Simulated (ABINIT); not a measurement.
# A GW chain in ABINIT: BN (Qingsongite), part 3 of 3

Aim: the G0W0 gap of BN (Qingsongite) on LDA, step by step.

ABINIT 10.8.3; LDA and many-body steps on it, plane waves. Known limits of the many-body steps: not at the basis limit; coarse k mesh.

So far. Step 4 (Empty states on the mesh, 6×6×6 mesh, 42 bands): On this mesh the gap is 4.420 eV. Step 5 (Screening, 6×6×6 mesh, 34 bands, screening to 130.6 eV): Local fields lower ε∞ by 7 %. On a Γ-centred mesh this coarse the value itself is usually too large, while a short band sum pulls it down.

## Step 6: Self-energy, 6×6×6 mesh, 34 bands, screening to 130.6 eV

The self-energy is evaluated for the states that the input lists, and the levels follow from it, in one-shot runs by the linearised quasiparticle equation.

This step: G0W0 on LDA, plane waves, norm-conserving pseudopotentials.

run.abi

```
acell 3*1.0 Angstrom
rprim 
  -0.000000000000 1.807500000000 1.807500000000
  1.807500000000 0.000000000000 1.807500000000
  1.807500000000 1.807500000000 -0.000000000000
ntypat 2
znucl 5 7
natom 2
typat 1 2
xred 
  0.000000000000 0.000000000000 0.000000000000
  0.250000000000 0.250000000000 0.250000000000
pp_dirpath "pseudos"
pseudos "B.upf, N.upf"
ecut 36
ngkpt 6 6 6
nshiftk 1
shiftk 0 0 0
kptopt 1
chksymbreak 0
istwfk *1
occopt 1
irdwfk 1
optdriver 4
nband 34
gwcalctyp 0
ecutsigx 36
symsigma 1
nkptgw 2
kptgw 
  0.0000000000 0.0000000000 0.0000000000
  0.5000000000 0.5000000000 0.0000000000
bdgw 
  2 7
  3 6
ecuteps 4.8
irdscr 1
ppmodel 1
indata_prefix "in"
outdata_prefix "out"
tmpdata_prefix "tmp"
```

Command:

```bash
> OMP_NUM_THREADS=1 mpirun -n 4 abinit run.abi > log
```

Numbers of over 12 decimals in the logs are rounded to 6 here.

The program printed:

```text
.Version 10.8.3 of ABINIT. v10.8.2 released Aug 2026.

 Symmetries : space group F-4 3 m (#216); Bravais cF (face-center cubic)
[... echo of the input left out ...]
== DATASET  1 ==================================================================
-   mpi_nproc: 4, omp_nthreads: 1 (-1 if OMP is not activated)

--- !DatasetInfo
iteration_state: {dtset: 1, }
dimensions: {natom: 2, nkpt: 16, mband: 34, nsppol: 1, nspinor: 1, nspden: 1, mpw: 869, }
cutoff_energies: {ecut:  36.0, pawecutdg:  -1.0, }
electrons: {nelect:   8.00000000E+00, charge:   0.00000000E+00, occopt:   1.00000000E+00, tsmear:   1.00000000E-02, }

 SIGMA: Calculation of the GW corrections

 Based on a program developped by R.W. Godby, V. Olevano, G. Onida, and L. Reining.
 Incorporated in ABINIT by V. Olevano, G.-M. Rignanese, and M. Torrent.
.Using double precision arithmetic ; gwpc =  8

[... cell and pseudopotentials left out ...]
--------------------------------------------------------------------------------

 ==== K-mesh for the wavefunctions ====
 Number of points in the irreducible wedge :    16
[... list of points left out ...]
 Together with 24 symmetry operations and time-reversal symmetry
 yields   216 points in the full Brillouin Zone.

 ==== Q-mesh for screening function ====
 Number of points in the irreducible wedge :    16
[... list of points left out ...]
 Together with 24 symmetry operations and time-reversal symmetry
 yields   216 points in the full Brillouin Zone.

 vcoul_init : cutoff-mode = AUXILIARY_FUNCTION
 q-points for optical limit:   1
     1)      0.000010    0.000020    0.000030
 setmesh: FFT mesh size selected  =    25x   25x   25
          total number of points  =        15625

 Number of electrons calculated from density =    8.0000; Expected =    8.0000
 average of density, n =  0.100376
 r_s =    1.3348
 omega_plasma =   30.5612 [eV]

 === KS Band Gaps ===
  >>>> For spin  1
   Minimum direct gap =   8.7475 [eV], located at k-point      :   0.0000  0.0000  0.0000
   Fundamental gap    =   4.4200 [eV], Top of valence bands at :   0.0000  0.0000  0.0000
                                       Bottom of conduction at :   0.5000  0.5000  0.0000
 SIGMA fundamental parameters:
 PLASMON POLE MODEL  1
 number of plane-waves for SigmaX                  869
 number of plane-waves for SigmaC and W             51
 number of plane-waves for wavefunctions           869
 number of bands                                    34
 number of independent spin polarizations            1
 number of spinorial components                      1
 number of k-points in IBZ                          16
 number of q-points in IBZ                          16
 number of symmetry operations                      24
 number of k-points in BZ                          216
 number of q-points in BZ                          216
 number of frequencies for dSigma/dE                 9
 frequency step for dSigma/dE [eV]                0.25
 number of omega for Sigma on real axis              0
 max omega for Sigma on real axis  [eV]           0.00
 zcut for avoiding poles [eV]                     0.10

 EPSILON^-1 parameters (SCR file):
 dimension of the eps^-1 matrix on file             51
 dimension of the eps^-1 matrix used                51
 number of plane-waves for wavefunctions           869
 number of bands                                    34
 number of q-points in IBZ                          16
 number of frequencies                               2
 number of real frequencies                          1
 number of imag frequencies                          1

 matrix elements of self-energy operator (all in [eV])

 Perturbative Calculation

--- !SelfEnergy_ee
iteration_state: {dtset: 1, }
kpoint     : [   0.000,    0.000,    0.000, ]
spin       : 1
KS_gap     :    8.748
QP_gap     :   10.830
Delta_QP_KS:    2.083
data: !SigmaeeData |
     Band     E0 <VxcDFT>   SigX SigC(E0)      Z dSigC/dE  Sig(E)    E-E0       E
        2   8.006 -18.334 -22.055   2.960   0.829  -0.206 -18.965  -0.631   7.375
        3   8.006 -18.334 -22.055   2.960   0.829  -0.206 -18.965  -0.631   7.375
        4   8.006 -18.334 -22.055   2.960   0.829  -0.206 -18.965  -0.631   7.375
        5  16.753 -13.840  -7.141  -4.977   0.843  -0.187 -12.388   1.452  18.205
        6  16.753 -13.840  -7.141  -4.977   0.843  -0.187 -12.388   1.452  18.205
        7  16.753 -13.840  -7.141  -4.977   0.843  -0.187 -12.388   1.452  18.205

--- !SelfEnergy_ee
iteration_state: {dtset: 1, }
kpoint     : [   0.500,    0.500,    0.000, ]
spin       : 1
KS_gap     :    9.351
QP_gap     :   11.433
Delta_QP_KS:    2.082
data: !SigmaeeData |
     Band     E0 <VxcDFT>   SigX SigC(E0)      Z dSigC/dE  Sig(E)    E-E0       E
        3   3.075 -16.416 -21.623   3.872   0.820  -0.220 -17.510  -1.094   1.981
        4   3.075 -16.416 -21.623   3.872   0.820  -0.220 -17.510  -1.094   1.981
        5  12.426 -12.866  -7.423  -4.286   0.854  -0.170 -11.878   0.988  13.414
        6  17.261 -12.887  -6.730  -4.843   0.851  -0.175 -11.768   1.119  18.379

== END DATASET(S) ==============================================================
================================================================================

 -outvars: echo values of variables after computation  --------
           etotal      0.0000000000E+00
            nband          34
             nkpt          16
          spgroup         216
 [... the other variables as echoed above ...]

 Calculation completed.
```

Elapsed: 3.4 s, on 4 MPI ranks of Arm Neoverse N1, shared host; peak memory 0.33 GiB.

This step gave:

| Quantity | Value |
| --- | --- |
| G0W0 gap on the points computed | 6.039 eV |
| starting gap on the mesh | 4.420 eV |
| k of the valence top | 0, 0, 0 |
| k of the conduction bottom | 0.5, 0.5, 0 |
| Z at the valence top | 0.829 |
| Z at the conduction bottom | 0.854 |
| least direct G0W0 gap on the computed points | 10.83 eV |

The gap on the mesh goes from 4.42 eV to 6.04 eV, a correction of +1.62 eV.

Limits: finite bands, cutoff and mesh; coarse k mesh. v1 is the top filled band, c1 the lowest empty one. Levels before and after the correction, in eV, zero at the valence-band top of each column:

```csv
,conduction bottom,valence top
Kohn-Sham,4.42,0.00
G0W0,6.04,0.00
```

```csv
,level,energy (eV)
Kohn-Sham,Γ v3-v1,0.000
Kohn-Sham,Γ c1-c3,8.748
Kohn-Sham,(0.5 0.5 0) v2-v1,-4.931
Kohn-Sham,(0.5 0.5 0) c1,4.420
Kohn-Sham,(0.5 0.5 0) c2,9.255
G0W0,Γ v3-v1,0.000
G0W0,Γ c1-c3,10.830
G0W0,(0.5 0.5 0) v2-v1,-5.394
G0W0,(0.5 0.5 0) c1,6.039
G0W0,(0.5 0.5 0) c2,11.004
```

## Step 7: Where the time went

Times are wall times on 4 MPI ranks of Arm Neoverse N1, shared host, good to a factor of about two.

```csv
step,time,share,memory (GiB)
ground state,7.2 s,20 %,0.25
bands along the symmetry lines,5.5 s,16 %,0.23
empty states on the mesh,8.5 s,24 %,0.37
screening,11 s,30 %,0.32
self-energy,3.4 s,10 %,0.33
```

## Step 8: What came out

```yaml
lda_gap: 4.42 eV, indirect
g0w0_gap_on_the_mesh: 6.04 eV
gw_settings: 6×6×6 mesh, 34 bands, screening to 130.6 eV, Godby-Needs plasmon pole
known_limits: not at the basis limit; coarse k mesh
```

What this shows: G0W0 moves the gap on the mesh from 4.42 eV to 6.04 eV (+1.62 eV), with Z of 0.83 and 0.85 at the edges. Local fields lower the RPA ε∞ on this mesh from 4.79 to 4.47; a Γ-centred mesh this coarse tends to raise both, most where the direct gap is narrow, while a short band sum lowers them. Only 2 of the mesh's irreducible points were corrected, so a valley elsewhere could overtake. Bands and cutoff are finite, so the gap is not at the basis limit. The miss can reach some tenths of an eV and take either sign; the mesh is an error of its own. In the G0W0 run levels were corrected at 2 k points alone, so a gap called «on the mesh» is the least over those, and an edge elsewhere would be missed. The 6×6×6 mesh is coarse for this cell, which bears on the long-range parts of exchange and screening.

[Paths, hosts, dates, memory and timing lines, banners, echoed tables and standing remarks are left out of the program output.]

[Logs are printed without paths, hosts, clocks, repeated set-up lines and the standing remarks that a program may print on its own settings, such as how far it seeks lower states.]

[Runs of the session that timed out or met a known fault of the program may be left out.]

[Hosts, paths, dates, database ids (printed as entryN), source tags and the programs' standing remarks are cut or masked in the printed files.]

[G0W0 gaps are taken among the corrected bands and points alone; a level outside them can change the order at an edge.]

[Where the unnamed code stands beside ABINIT at settings called matched, ABINIT's density can come from a denser mesh and the files from another edition; pairs whose starting gaps differed by over 0.03 eV were left out, so agreement reads better than it is.]
